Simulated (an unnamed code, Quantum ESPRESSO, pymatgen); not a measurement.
## SrTiO3: relaxed cells against the measured structure

A determination of SrTiO3 (doi:10.1007/s002690000103, 2000; from the Crystallography Open Database) has the symmetry Pm-3m by its coordinates and, in the standard setting, a = 3.9053 Å; the temperature isn't stated. Of 2 other database entries left by a screen for date, conditions and known doubts (one for each paper, copies merged, outliers from papers on other subjects dropped), 2 agree within 0.3 % on the edges; their volumes differ by -0.5 to 0.0 %. An edge of 3.905 Å at 300 K is reported in pmc:4588568. The database also has entries of this formula in I4/mcm, which weren't examined. The runs start from another database entry of the same phase, one of these (a = 3.8990 Å). The calculations give a static lattice, without the thermal and zero-point expansion that the measured cell holds, so a cell somewhat smaller than measured can be the better one. How near does each level of theory come, and at what cost?

Method: plane-wave DFT, scalar-relativistic, without spin-orbit coupling; levels PBE, LDA, PBEsol, r2SCAN, PBE-D4 and r2SCAN+rVV10, program as each step says, in the unnamed code.

Report form: the programs' logs are mostly left out.

### Step 1. Set-up

Symmetry: Pm-3m, No. 221, cubic system. The conventional cell has a = 3.899 Å, b = 3.899 Å, c = 3.899 Å, α = 90.00°, β = 90.00°, γ = 90.00°. Nearest to Sr lie 12 O at 2.76 Å. Ti has 6 O at 1.95 Å nearest. O has 2 Ti at 1.95 Å and 4 Sr at 2.76 Å nearest. Farther neighbours and most contacts between anions are not listed.

### Step 2. PBE, the base run

PBE is the base level; it sets the cell against which the other runs are read. The cutoff is 420 eV.

File input.yaml:

```yaml
crystal:
  lattice:
    - [3.899, 0.0, 0.0]
    - [0.0, 3.899, 0.0]
    - [0.0, 0.0, 3.899]
  atoms:
    - { symbol: Sr, position: [0.5, 0.5, 0.5] }
    - { symbol: Ti, position: [0.0, 0.0, 0.0] }
    - { symbol: O, position: [0.5, 0.0, 0.0] }
    - { symbol: O, position: [0.0, 0.5, 0.0] }
    - { symbol: O, position: [0.0, 0.0, 0.5] }
kpoints:
  mp_grid: { grid: [7, 7, 7] }
scf:
  occupations: { method: fermi_dirac, width: 0.05 }
hamiltonian:
  xc: pbe
  pseudopotentials: { kind: paw, paw: { folder: soft_1 } }
relax:
  f_tol: 0.01
  max_steps: 60
  cell: { stress_tol: 0.02 }
output:
  forces: true
  stress: true
  write_density: true
  write_potential: true
  elf: true
  volumetric_format: npy
```

Run with:

```sh
dft run input.yaml --threads 4 --pin off --max-ram 10240MiB --backend cpu --events-out ev --progress --plain --runs-dir out
```

Wall time 4 s (4 threads of Arm Neoverse V1, shared host); peak memory 0.37 GiB.

The steps of the relaxation:

```
step  energy less that of the first step (eV)  largest force component (eV/Å)  pressure (GPa)  volume (Å³)
   1                                   0.0000                          0.0000            5.22        59.27
   2                                  -0.0234                          0.0000            0.47        60.80
   3                                  -0.0233                          0.0000            0.02        60.95
  4*                                  -0.0274                          0.0000            0.15        60.95
   5                                  -0.0274                          0.0000            0.00        61.00
  6*                                  -0.0275                          0.0000            0.00        61.00
```

Relaxation steps marked * repeat the geometry before them on a plane-wave basis chosen anew for their cell, so energy and pressure can jump there.

Forces are held to the 48 operations that the run works with; a distortion that breaks them can't arise in this run.

```
conventional cell, symmetrised  before  after  change
                         a (Å)   3.899  3.937  +1.0 %
                         b (Å)   3.899  3.937  +1.0 %
                         c (Å)   3.899  3.937  +1.0 %
              volume (Å³/atom)   11.85  12.20  +2.9 %
```

Final coordinates:

```xyz
5
Lattice="3.9365 0.0000 0.0000 0.0000 3.9365 0.0000 0.0000 0.0000 3.9365" Properties=species:S:1:pos:R:3 pbc="T T T"
Sr    1.9683    1.9683    1.9683
Ti    0.0000    0.0000    0.0000
O     1.9683    0.0000    0.0000
O     0.0000    1.9683    0.0000
O     0.0000    0.0000    1.9683
```

Conventional cell: a = 3.9365 Å (+0.80 %); volume 12.200 Å³ an atom.

PBE: volume error +2.4 %.

ELF in the ac plane at fractional y = 1.000, with atoms of Ti and O within 0.2 Å of it. It is the smooth field of the valence electrons, not physical close to the nuclei.

Values, 13 rows by 14 columns, each cell a mean:
```
0.69 0.74 0.58 0.23 0.53 0.80 0.68 0.57 0.72 0.77 0.38 0.29 0.68 0.73
0.71 0.63 0.33 0.13 0.44 0.77 0.80 0.79 0.80 0.70 0.31 0.15 0.45 0.66
0.29 0.22 0.11 0.08 0.22 0.51 0.67 0.72 0.65 0.42 0.16 0.08 0.14 0.24
0.53 0.50 0.38 0.20 0.10 0.18 0.32 0.38 0.29 0.14 0.11 0.25 0.43 0.51
0.78 0.80 0.74 0.50 0.18 0.06 0.06 0.07 0.06 0.08 0.25 0.59 0.78 0.80
0.50 0.70 0.80 0.67 0.32 0.06 0.03 0.02 0.03 0.12 0.43 0.73 0.80 0.64
0.39 0.65 0.80 0.69 0.36 0.07 0.02 0.02 0.03 0.14 0.47 0.75 0.79 0.58
0.71 0.78 0.77 0.57 0.23 0.06 0.04 0.05 0.04 0.09 0.32 0.65 0.80 0.76
0.71 0.68 0.56 0.30 0.11 0.10 0.18 0.23 0.16 0.09 0.14 0.38 0.62 0.69
0.27 0.23 0.15 0.10 0.16 0.40 0.58 0.63 0.55 0.31 0.13 0.11 0.18 0.24
0.57 0.46 0.20 0.10 0.36 0.71 0.79 0.80 0.78 0.62 0.25 0.10 0.28 0.50
0.73 0.74 0.52 0.20 0.51 0.80 0.74 0.66 0.76 0.76 0.36 0.25 0.64 0.74
0.59 0.72 0.64 0.27 0.55 0.79 0.56 0.36 0.64 0.77 0.40 0.35 0.73 0.69
```
Columns run along a (3.9 Å), rows up along c (3.9 Å). Atoms in or near the plane, at fractional coordinates: Ti at (0.00, 0.00), O at (0.50, 0.00), O at (0.00, 0.50).

Valence density in the ac plane at fractional y = 1.000, with atoms of Ti and O within 0.2 Å of it. It is the smooth field of the valence electrons, not physical close to the nuclei.

Ten even steps from '0' (0 e/Å³) to '9' (11 e/Å³), each cell a mean:
```
86200245310036
32000012100013
00000000000000
00000000000000
21000000000012
54100000000024
64100000000025
32000000000012
10000000000001
00000000000000
21000011000001
75100134310025
97200256410148
```
Columns run along a (3.9 Å), rows up along c (3.9 Å). Atoms in or near the plane, at fractional coordinates: Ti at (0.00, 0.00), O at (0.50, 0.00), O at (0.00, 0.50).

### Step 3. LDA

LDA binds too strongly as a rule, so it should give a small cell.

input.yaml, the sections that differ from step 2:

```yaml
hamiltonian:
  xc: lda
  pseudopotentials: { kind: paw, paw: { folder: soft_1 }, xc_functional: pbe }
output:
  forces: true
  stress: true
# crystal, kpoints, scf, relax: as in step 2
```

Wall time 3.9 s (4 threads); peak memory 0.36 GiB; 13 s of CPU time.

The PAW files were generated with PBE; the program regenerates their frozen core and local potential for this functional.

Conventional cell: a = 3.8548 Å (-1.29 %); volume 11.456 Å³ an atom.

LDA: volume error -3.8 %, against +2.4 % for PBE; the edges move by 2.08 % at most.

### Step 4. PBEsol

PBEsol was built with lattice constants of solids in mind.

Edit input.yaml of step 3 so:

```diff
@@ -16,3 +16,3 @@
 hamiltonian:
-  xc: lda
+  xc: pbesol
   pseudopotentials: { kind: paw, paw: { folder: soft_1 }, xc_functional: pbe }
```

It took 3.6 s on 4 threads; peak memory 0.37 GiB; 12 s of CPU time.

Conventional cell: a = 3.8914 Å (-0.36 %); volume 11.786 Å³ an atom.

PBEsol: volume error -1.1 %, against +2.4 % for PBE; the edges move by 1.15 % at most.

### Step 5. PBE, fixed cell

Holding the starting cell shows how hard the functional pushes on it.

Edit input.yaml of step 4 so:

```diff
@@ -16,4 +16,4 @@
 hamiltonian:
-  xc: pbesol
-  pseudopotentials: { kind: paw, paw: { folder: soft_1 }, xc_functional: pbe }
+  xc: pbe
+  pseudopotentials: { kind: paw, paw: { folder: soft_1 } }
 relax:
@@ -21,3 +21,2 @@
   max_steps: 60
-  cell: { stress_tol: 0.02 }
 output:
```

Run time: 0.74 s. Hardware: 4 threads; peak memory 0.36 GiB.

Fixed cell: the pressure is +5.2 GPa, so this level wants a larger cell.

### Step 6. r2SCAN

The meta-GGA r2SCAN adds the kinetic-energy density and is more flexible than a GGA; it wants a higher cutoff. The cutoff is 500 eV.

Edit input.yaml of step 5 so:

```diff
@@ -16,3 +16,3 @@
 hamiltonian:
-  xc: pbe
+  xc: r2scan
   pseudopotentials: { kind: paw, paw: { folder: soft_1 } }
@@ -21,2 +21,3 @@
   max_steps: 60
+  cell: { stress_tol: 0.02 }
 output:
```

It took 5 s on 4 threads; peak memory 0.49 GiB; 18 s of CPU time.

The PAW files were generated with PBE; the program regenerates their frozen core for this functional.

Conventional cell: a = 3.9075 Å (+0.06 %); volume 11.933 Å³ an atom.

r2SCAN: volume error +0.2 %, against +2.4 % for PBE; the edges move by 0.74 % at most.

### Step 7. LDA (QE, GBRV)

LDA is run once more in Quantum ESPRESSO, as an independent check.

File pw.in:

```
&control
  calculation = 'vc-relax'
  pseudo_dir = './'
  outdir = './tmp'
  disk_io = 'none'
  tstress = .true.
  tprnfor = .true.
  forc_conv_thr = 3.89e-04
  etot_conv_thr = 1.0e-4
  nstep = 60
/
&system
  ibrav = 0
  nat = 5
  ntyp = 3
  ecutwfc = 40
  ecutrho = 240
  occupations = 'smearing'
  smearing = 'fd'
  degauss = 0.00367
/
&electrons
  conv_thr = 2.5e-08
  mixing_beta = 0.4
  electron_maxstep = 120
/
&ions
/
&cell
  press_conv_thr = 0.15
/
ATOMIC_SPECIES
  Sr 87.620 sr_lda_v1.uspp.F.UPF
  Ti 47.867 ti_lda_v1.4.uspp.F.UPF
  O 15.999 o_lda_v1.2.uspp.F.UPF
CELL_PARAMETERS angstrom
  3.89900000 0.00000000 0.00000000
  0.00000000 3.89900000 0.00000000
  0.00000000 0.00000000 3.89900000
ATOMIC_POSITIONS crystal
  Sr 0.50000000 0.50000000 0.50000000
  Ti 0.00000000 0.00000000 0.00000000
  O 0.50000000 0.00000000 0.00000000
  O 0.00000000 0.50000000 0.00000000
  O 0.00000000 0.00000000 0.50000000
K_POINTS automatic
  7 7 7 0 0 0
```

Run with:

```sh
OMP_NUM_THREADS=1 mpirun -n 4 pw.x -nk 4 -in pw.in > pw.x.log
```

Conventional cell: a = 3.8579 Å (-1.21 %); volume 11.484 Å³ an atom.

LDA (QE, GBRV): volume error -3.6 %, against -3.8 % for LDA; the edges move by 0.08 % at most.

### Step 8. PBE-D4

Semilocal functionals miss long-range dispersion, so an attractive term is added, which should shrink the cell. D4 scales its coefficients with the atomic charges, which D3 doesn't.

Edit input.yaml of step 6 so:

```diff
@@ -16,4 +16,5 @@
 hamiltonian:
-  xc: r2scan
+  xc: pbe
   pseudopotentials: { kind: paw, paw: { folder: soft_1 } }
+  dispersion: d4
 relax:
```

Run with:

```sh
dft run input.yaml --threads 4 --pin off --max-ram 10240MiB --backend cpu --events-out ev --progress --plain --runs-dir out
```

Run time: 4.3 s. Hardware: 4 threads; peak memory 0.36 GiB; 15 s of CPU time.

Conventional cell: a = 3.9156 Å (+0.26 %); volume 12.007 Å³ an atom.

PBE-D4: volume error +0.8 %, against +2.4 % for PBE; the edges move by 0.53 % at most.

### Step 9. r2SCAN+rVV10

A dispersion term is added to r2SCAN, to see how much it pulls the cell in. rVV10 is a nonlocal functional of the density, not a sum over atom pairs. The cutoff is 500 eV.

Edit input.yaml of step 8 so:

```diff
@@ -16,5 +16,5 @@
 hamiltonian:
-  xc: pbe
+  xc: r2scan
   pseudopotentials: { kind: paw, paw: { folder: soft_1 } }
-  dispersion: d4
+  dispersion: rvv10
 relax:
```

Elapsed: 5.8 s, on 4 threads; peak memory 0.53 GiB; 21 s of CPU time.

Conventional cell: a = 3.8977 Å (-0.20 %); volume 11.842 Å³ an atom.

r2SCAN+rVV10: volume error -0.6 %, against +0.2 % for r2SCAN; the edges move by 0.25 % at most.

### Step 10. Side by side

```
           run  Δa (%)  ΔV (%)  wall time
           PBE   +0.80    +2.4        4 s
           LDA   -1.29    -3.8      3.9 s
        PBEsol   -0.36    -1.1      3.6 s
        r2SCAN   +0.06    +0.2        5 s
LDA (QE, GBRV)   -1.21    -3.6          -
        PBE-D4   +0.26    +0.8      4.3 s
  r2SCAN+rVV10   -0.20    -0.6      5.8 s
```

The unnamed code times are on 4 threads of Arm Neoverse V1, shared host.

### Step 11. Outcome

| Item | Value |
| --- | --- |
| measured volume | 11.912 Å³ an atom |
| range over the levels shown, base settings | -3.8 to +2.4 % |
| a, r2SCAN | 3.9075 Å (measured 3.9053 Å) |

Among the levels shown here at base settings, second runs of a level in another program or with other potentials apart, nearest the measured volume is r2SCAN (+0.2 %) and furthest LDA (-3.8 %). Thermal and zero-point motion add to the measured volume, from a few tenths of a percent in stiff or open networks to a few percent in soft salts, soft metals and crystals of the lightest elements, and a static lattice lacks it, so the fair target lies somewhat below the measured value, by an amount that wasn't calculated. The other entries differ from the reference by up to 0.5 % in volume. The order among levels that lie close together is therefore not settled, and convergence was looked at for the base level at most. LDA and PBE bracket the measured volume, as they mostly do. Dispersion changes the volume by -1.6 points in PBE-D4 and -0.8 points in r2SCAN+rVV10. LDA (QE, GBRV) lands +0.2 points from the LDA run in the unnamed code; its own cutoff and mesh weren't tested. Entries of lower symmetry may be the phase that is stable on cooling, which a static calculation would prefer. Among the unnamed-code levels shown, wall times run from 3.6 s (PBEsol) to 5.8 s (r2SCAN+rVV10); they depend on the number of relaxation steps and on a shared host as well as on the functional. The series held 16 more runs that this account leaves out, of which 6 used unsound settings on purpose. Further levels at base settings are among them, so «nearest», «furthest» and the ranges hold for the levels shown alone.

[Logs are printed without paths, hosts, clocks, repeated set-up lines and the standing remarks that a program may print on its own settings, such as how far it seeks lower states.]

[Hosts, paths, dates, database ids (printed as entryN), source tags and the programs' standing remarks are cut or masked in the printed files.]

[Quantum ESPRESSO's closing line is left out.]

[This study's Quantum ESPRESSO runs used version 7.5.]
